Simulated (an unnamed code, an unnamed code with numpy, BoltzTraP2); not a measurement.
**Strain and the band edges of InP**

What does a small strain do to the gap and valleys of InP? The cell was relaxed beforehand at this level; its volume lies 3.9 % under that of the starting entry.

Method: DFT LDA, scalar-relativistic, plane waves, PAW, in the unnamed code.

Report form: the programs' logs are mostly left out.

## (1) Set-up

It takes space group P6_3mc (No. 186, hexagonal). The conventional cell has a = 4.111 Å, b = 4.111 Å, c = 6.755 Å, α = 90.00°, β = 90.00°, γ = 120.00°. In has 4 P at 2.52 to 2.53 Å nearest. P has 4 In at 2.52 to 2.53 Å nearest. Farther neighbours are not listed.

## (2) Tighter thresholds

The runs that follow take small differences, which need a base closer to rest than an ordinary relaxation gives.

Input file input.yaml:

```yaml
crystal:
  lattice:
    - [4.1110284962, -2.847e-07, 0.0]
    - [-2.0555140015, 3.5602552558, 0.0]
    - [0.0, 0.0, 6.7545190589]
  atoms:
    - { symbol: In, position: [0.6666666667, 0.3333333333, 0.5003283693] }
    - { symbol: In, position: [0.3333333333, 0.6666666667, 0.0003283693] }
    - { symbol: P, position: [0.6666666667, 0.3333333333, 0.8746726307] }
    - { symbol: P, position: [0.3333333333, 0.6666666667, 0.3746726307] }
kpoints:
  mp_grid: { grid: [12, 12, 6] }
hamiltonian:
  xc: lda
scf:
  occupations: { method: fixed }
output:
  forces: true
  stress: true
  eigenvalues: true
relax:
  adjacent_minimum: "off"
  f_tol: 0.001
  max_steps: 60
  cell: { stress_tol: 0.01 }
```

The run is started by

```bash
$ dft run input.yaml --threads 2 --pin off --max-ram 5120MiB --backend cpu --events-out ev --progress --plain --runs-dir out
```

Elapsed: 13 s, on 2 threads of AMD EPYC 7B13 (Zen 3), shared host; peak memory 0.49 GiB; 25 s of CPU time.

Little changed from the start: no atom moved by 0.005 Å and no cell edge by 0.1 %.

This step gave:

| Quantity | Value |
| --- | --- |
| free energy | -12367.0840 eV |
| pressure | -0.004844 GPa |
| energy per atom | -3091.7710 eV |
| volume per atom | 24.72 Å³ |
| VBM k | 0, 0, 0 |
| CBM k | 0, 0, 0 |
| gap on the ground-state mesh | 0.6414 eV |
| direct gap on the ground-state mesh | 0.6414 eV |

## (3) Effective masses

Central differences along 13 directions give the curvature at each extremum. Two step lengths are used, which the caption names.

input.yaml, the sections that differ from step 2:

```yaml
scf:
  occupations: { method: gaussian, width: 0.01 }
  n_extra_bands: 10
output:
  eigenvalues: true
  eigenstates:
    kpoints:
      - [0.0, 0.0, 0.0]
      - [0.005234324, -0.002617162, 0.0]
      - [0.0, 0.004533058, 0.0]
      - [0.0, 0.0, 0.008600121]
      - [0.003701226, 0.001354743, 0.0]
      - [0.003701226, -0.005055969, 0.0]
      - [0.003701226, -0.001850613, 0.006081204]
      - [0.003701226, -0.001850613, -0.006081204]
      [... 151 more points cut here ...]
checkpoint:
  read: start.run
  write: ck
  compress: false
  write_wavefunctions: false
  write_every: 100000
# crystal, kpoints, hamiltonian: as in step 2
# relax: removed
```

Run time: 17 s. Hardware: 2 threads; peak memory 0.53 GiB; 34 s of CPU time.

Numbers from this step:

```
gap                             : 0.6414 eV
least direct gap at the extrema : 0.6414 eV
```

Principal masses from central differences at 0.008 and 0.03 1/Å; none where several bands meet, where no mass tensor could be fitted or where the gap at the point is too small for a parabola. Band extrema:

```csv
band,point,k1,k2,k3,valleys in the zone,degeneracy,E - E_VBM (eV),direct gap there (eV),m1 (m_e),m2 (m_e),m3 (m_e),DOS mass of one valley (m_e),conductivity mass (m_e),non-parabolicity (1/eV)
conduction,Γ,0,0,0,1,1,0.6414,0.6414,0.0499,0.0549,0.0549,0.0532,0.0531,1.5
conduction,"(0,-0.5,0.37)",0,-0.5,0.371,6,1,1.398,2.971,0.212,0.22,3.32,0.537,0.314,-
valence,Γ,0,0,0,1,2,0,0.6414,-,-,-,-,-,-
```

The refined gap is 0.641 eV, within a few meV of the value on the ground-state mesh.

## (4) Strained cell: uniform, +0.5 %

Uniform scaling of the cell gives the volume potentials and the stiffness against it.

The cell differs from the one that the last finished run ended in (a 4.111 → 4.132 Å, b 4.111 → 4.132 Å, c 6.755 → 6.788 Å).

Input file input.yaml:

```yaml
crystal:
  lattice:
    - [4.1315836387, -2.861e-07, 0.0]
    - [-2.0657915715, 3.5780565321, 0.0]
    - [0.0, 0.0, 6.7882916542]
  atoms:
    - { symbol: In, position: [0.6666666667, 0.3333333333, 0.5003283693] }
    - { symbol: In, position: [0.3333333333, 0.6666666667, 0.0003283693] }
    - { symbol: P, position: [0.6666666667, 0.3333333333, 0.8746726307] }
    - { symbol: P, position: [0.3333333333, 0.6666666667, 0.3746726307] }
kpoints:
  mp_grid: { grid: [6, 6, 4] }
hamiltonian:
  xc: lda
scf:
  occupations: { method: gaussian, width: 0.01 }
  n_extra_bands: 8
output:
  forces: true
  stress: true
  eigenvalues: true
  eigenstates: { kpoints: [[0.0, 0.0, 0.0], [0.0, 0.0, 0.0]] }
  write_potential: true
  volumetric_format: npy
relax:
  adjacent_minimum: "off"
  f_tol: 0.002
  max_steps: 30
```

The job ended after 4 s (2 threads; peak memory 0.4 GiB).

Hardly anything moved in the relaxation; the energy changed by under 0.2 meV an atom.

From the run's Fermi level; bands 1 to 18 are filled. Levels at the listed points:

```csv
k1,k2,k3,band 16 (eV),band 17 (eV),band 18 (eV),band 19 (eV),band 20 (eV),band 21 (eV)
0,0,0,-0.3995,-0.2777,-0.2777,0.2776,0.7864,3.538
0,0,0,-0.3995,-0.2777,-0.2777,0.2776,0.7864,3.538
```

The pressure is -1.04 GPa.

## (5) Strained cell: uniform, -0.5 %

The same strain reversed: the difference of the two runs gives the linear term.

The cell differs from the one that the last finished run ended in (a 4.132 → 4.090 Å, b 4.132 → 4.090 Å, c 6.788 → 6.721 Å).

input.yaml, as its differences from that of step 4:

```diff
@@ -2,5 +2,5 @@
   lattice:
-    - [4.1315836387, -2.861e-07, 0.0]
-    - [-2.0657915715, 3.5780565321, 0.0]
-    - [0.0, 0.0, 6.7882916542]
+    - [4.0904733538, -2.833e-07, 0.0]
+    - [-2.0452364315, 3.5424539795, 0.0]
+    - [0.0, 0.0, 6.7207464636]
   atoms:
```

Run time: 4.1 s. Hardware: 2 threads; peak memory 0.41 GiB.

Hardly anything moved in the relaxation; the energy changed by under 0.2 meV an atom.

From the run's Fermi level; bands 1 to 18 are filled. Levels at the listed points:

```csv
k1,k2,k3,band 16 (eV),band 17 (eV),band 18 (eV),band 19 (eV),band 20 (eV),band 21 (eV)
0,0,0,-0.4904,-0.3612,-0.3612,0.3611,0.7661,3.449
0,0,0,-0.4904,-0.3612,-0.3612,0.3611,0.7661,3.449
```

The pressure is 1.10 GPa.

## (6) Strained cell: along x, +0.5 %

A stretch along x gives the potentials and stresses for that axis.

The cell differs from the one that the last finished run ended in (a 4.090 → 4.132 Å, b 4.090 → 4.116 Å, c 6.721 → 6.755 Å).

input.yaml, as its differences from that of step 5:

```diff
@@ -2,5 +2,5 @@
   lattice:
-    - [4.0904733538, -2.833e-07, 0.0]
-    - [-2.0452364315, 3.5424539795, 0.0]
-    - [0.0, 0.0, 6.7207464636]
+    - [4.1315836387, -2.847e-07, 0.0]
+    - [-2.0657915715, 3.5602552558, 0.0]
+    - [0.0, 0.0, 6.7545190589]
   atoms:
```

Run time: 9.7 s. Hardware: 2 threads; peak memory 0.44 GiB.

The steps of the relaxation:

```csv
step,energy less that of the first step (eV),largest force component (eV/Å)
1,0.0000,0.0394
2,-0.0002,0.0013
3,-0.0002,0.0013
```

Forces are held to the 4 operations that the run works with; a distortion that breaks them can't arise in this run.

Final coordinates:

```cif
data_structure
_symmetry_space_group_name_H-M 'P 1'
_symmetry_Int_Tables_number 1
_cell_length_a 4.1316
_cell_length_b 4.1162
_cell_length_c 6.7545
_cell_angle_alpha 90.000
_cell_angle_beta 90.000
_cell_angle_gamma 120.124
_cell_volume 99.36
loop_
_atom_site_label
_atom_site_type_symbol
_atom_site_fract_x
_atom_site_fract_y
_atom_site_fract_z
_atom_site_occupancy
In1 In 0.66661 0.33321 0.50014 1
In2 In 0.33339 0.66679 0.00014 1
P3 P 0.66738 0.33476 0.87487 1
P4 P 0.33262 0.66524 0.37487 1
```

From the run's Fermi level; bands 1 to 18 are filled. Levels at the listed points:

```csv
k1,k2,k3,band 16 (eV),band 17 (eV),band 18 (eV),band 19 (eV),band 20 (eV),band 21 (eV)
0,0,0,-0.4252,-0.3301,-0.3028,0.3028,0.7484,3.474
0,0,0,-0.4252,-0.3301,-0.3028,0.3028,0.7484,3.474
```

## (7) Strained cell: along x, -0.5 %

The opposite sign, so that central differences cancel the even orders.

The cell differs from the one that the last finished run ended in (a 4.132 → 4.090 Å, b 4.116 → 4.106 Å, γ 120.1 → 119.9°).

input.yaml, as its differences from that of step 6:

```diff
@@ -2,4 +2,4 @@
   lattice:
-    - [4.1315836387, -2.847e-07, 0.0]
-    - [-2.0657915715, 3.5602552558, 0.0]
+    - [4.0904733538, -2.847e-07, 0.0]
+    - [-2.0452364315, 3.5602552558, 0.0]
     - [0.0, 0.0, 6.7545190589]
```

Elapsed: 9.8 s, on 2 threads; peak memory 0.44 GiB.

Step by step:

```csv
step,energy less that of the first step (eV),largest force component (eV/Å)
1,0.0000,0.0413
2,-0.0003,0.0011
3,-0.0003,0.0011
```

Forces are held to the 4 operations that the run works with; a distortion that breaks them can't arise in this run.

The relaxed structure:

```xyz
4
Lattice="4.0905 0.0000 0.0000 -2.0452 3.5603 0.0000 0.0000 0.0000 6.7545" Properties=species:S:1:pos:R:3 pbc="T T T"
In    2.0452    1.1872    3.3812
In    0.0000    2.3731    0.0039
P     2.0452    1.1817    5.9063
P     0.0000    2.3786    2.5290
```

From the run's Fermi level; bands 1 to 18 are filled. Levels at the listed points:

```csv
k1,k2,k3,band 16 (eV),band 17 (eV),band 18 (eV),band 19 (eV),band 20 (eV),band 21 (eV)
0,0,0,-0.478,-0.3499,-0.3215,0.3215,0.7902,3.464
0,0,0,-0.478,-0.3499,-0.3215,0.3215,0.7902,3.464
```

## (8) Strained cell: along z, +0.5 %

A stretch along z gives the potentials and stresses for that axis.

The cell differs from the one that the last finished run ended in (a 4.090 → 4.111 Å, c 6.755 → 6.788 Å; other edges change by under 0.2 %).

input.yaml, as its differences from that of step 7:

```diff
@@ -2,5 +2,5 @@
   lattice:
-    - [4.0904733538, -2.847e-07, 0.0]
-    - [-2.0452364315, 3.5602552558, 0.0]
-    - [0.0, 0.0, 6.7545190589]
+    - [4.1110284962, -2.847e-07, 0.0]
+    - [-2.0555140015, 3.5602552558, 0.0]
+    - [0.0, 0.0, 6.7882916542]
   atoms:
```

Wall time 5.4 s (2 threads); peak memory 0.41 GiB.

From the run's Fermi level; bands 1 to 18 are filled. Levels at the listed points:

```csv
k1,k2,k3,band 16 (eV),band 17 (eV),band 18 (eV),band 19 (eV),band 20 (eV),band 21 (eV)
0,0,0,-0.4516,-0.2965,-0.2965,0.2964,0.8282,3.53
0,0,0,-0.4516,-0.2965,-0.2965,0.2964,0.8282,3.53
```

## (9) Strained cell: along z, -0.5 %

The cell differs from the one that the last finished run ended in (c 6.788 → 6.721 Å).

input.yaml, as its differences from that of step 8:

```diff
@@ -4,3 +4,3 @@
     - [-2.0555140015, 3.5602552558, 0.0]
-    - [0.0, 0.0, 6.7882916542]
+    - [0.0, 0.0, 6.7207464636]
   atoms:
```

It took 5.1 s on 2 threads; peak memory 0.41 GiB.

From the run's Fermi level; bands 1 to 18 are filled. Levels at the listed points:

```csv
k1,k2,k3,band 16 (eV),band 17 (eV),band 18 (eV),band 19 (eV),band 20 (eV),band 21 (eV)
0,0,0,-0.4377,-0.342,-0.342,0.3419,0.7238,3.459
0,0,0,-0.4377,-0.342,-0.342,0.3419,0.7238,3.459
```

## (10) Deformation potentials

Levels of different cells share no zero. Differences between bands need none; single edges are taken against the potential at the nuclei and a deep semicore band.

This step: DFT LDA, scalar-relativistic, plane waves, PAW (unnamed code with numpy post-processing).

Numbers from this step:

```yaml
modulus_for_uniform_scaling_voigt: 71.2 GPa
conduction_volume_potential: -8.48 eV, from the deepest semicore band
valence_volume_potential: -2.914 eV, from the deepest semicore band
longitudinal_constants: 119.4, 119.4, 139.7 GPa, along x, y and z of the run's Cartesian frame, ions relaxed
effective_acoustic_potentials: 8.97, 3.45 eV, electrons and holes, as the scattering model takes them: the volume part, with a shear part where a uniaxial potential or b and d were obtained; below cubic symmetry the r.m.s. over the strain directions that were run, each counted once
bulk_modulus: 71.2 GPa
volume_deformation_potential_of_the_gap: -5.566 eV, dE_gap/dlnV
pressure_coefficient_of_the_gap: 77.3 meV/GPa
```

Central differences at +-0.005; hydro per unit volume strain; mean over a degenerate set; potential at the nuclei: smooth potential under a Gaussian of 0.2 Å, mean over atoms; neither reference gives absolute potentials. Deformation, by row:

```csv
strain,band,point,kx (Å⁻¹),ky (Å⁻¹),kz (Å⁻¹),"dE/d(strain), from the electrostatic potential at the nuclei (eV)",the same from the deepest semicore band (eV),lowest branch less the mean (eV),highest branch less the mean (eV)
hydro,conduction,Γ,0,0,0,-6.682,-8.48,-,-
hydro,valence,Γ,0,0,0,-1.116,-2.914,0,0
xx,conduction,Γ,0,0,0,-5.937,-7.668,-,-
xx,valence,Γ,0,0,0,-2.146,-3.877,-2.782,2.782
zz,conduction,Γ,0,0,0,-8.17,-10.1,-,-
zz,valence,Γ,0,0,0,0.932,-1,0,0
```

One per cent more volume, by uniform scaling, moves the gap of 0.64 eV by -56 meV.

## (11) Summary of results

```json
{
  "modulus for uniform scaling (Voigt)": "71.2 GPa",
  "conduction volume potential": "-8.48 eV, from the deepest semicore band",
  "valence volume potential": "-2.914 eV, from the deepest semicore band",
  "longitudinal constants": "119.4, 119.4, 139.7 GPa, along x, y and z of the run's Cartesian frame, ions relaxed",
  "effective acoustic potentials": "8.97, 3.45 eV, electrons and holes, as the scattering model takes them: the volume part, with a shear part where a uniaxial potential or b and d were obtained; below cubic symmetry the r.m.s. over the strain directions that were run, each counted once",
  "bulk modulus": "71.2 GPa",
  "volume deformation potential of the gap": "-5.566 eV, dE_gap/dlnV",
  "pressure coefficient of the gap": "77.3 meV/GPa"
}
```

The gap changes by -5.57 eV per unit of uniform volume strain, and by 77 meV per GPa of hydrostatic pressure. Uniform shrinking of the cell opens the gap. Differences between bands need no reference. Shifts of a single edge depend on the reference, and neither one used here is absolute. Spin–orbit coupling is left out, which can shift and split bands of the heavier elements.

[Launcher and loader lines and one remark on files are left out of these logs.]

[Logs are printed without paths, hosts, clocks, repeated set-up lines and the standing remarks that a program may print on its own settings, such as how far it seeks lower states.]

[Hosts, paths, dates, database ids (printed as entryN), source tags and the programs' standing remarks are cut or masked in the printed files.]
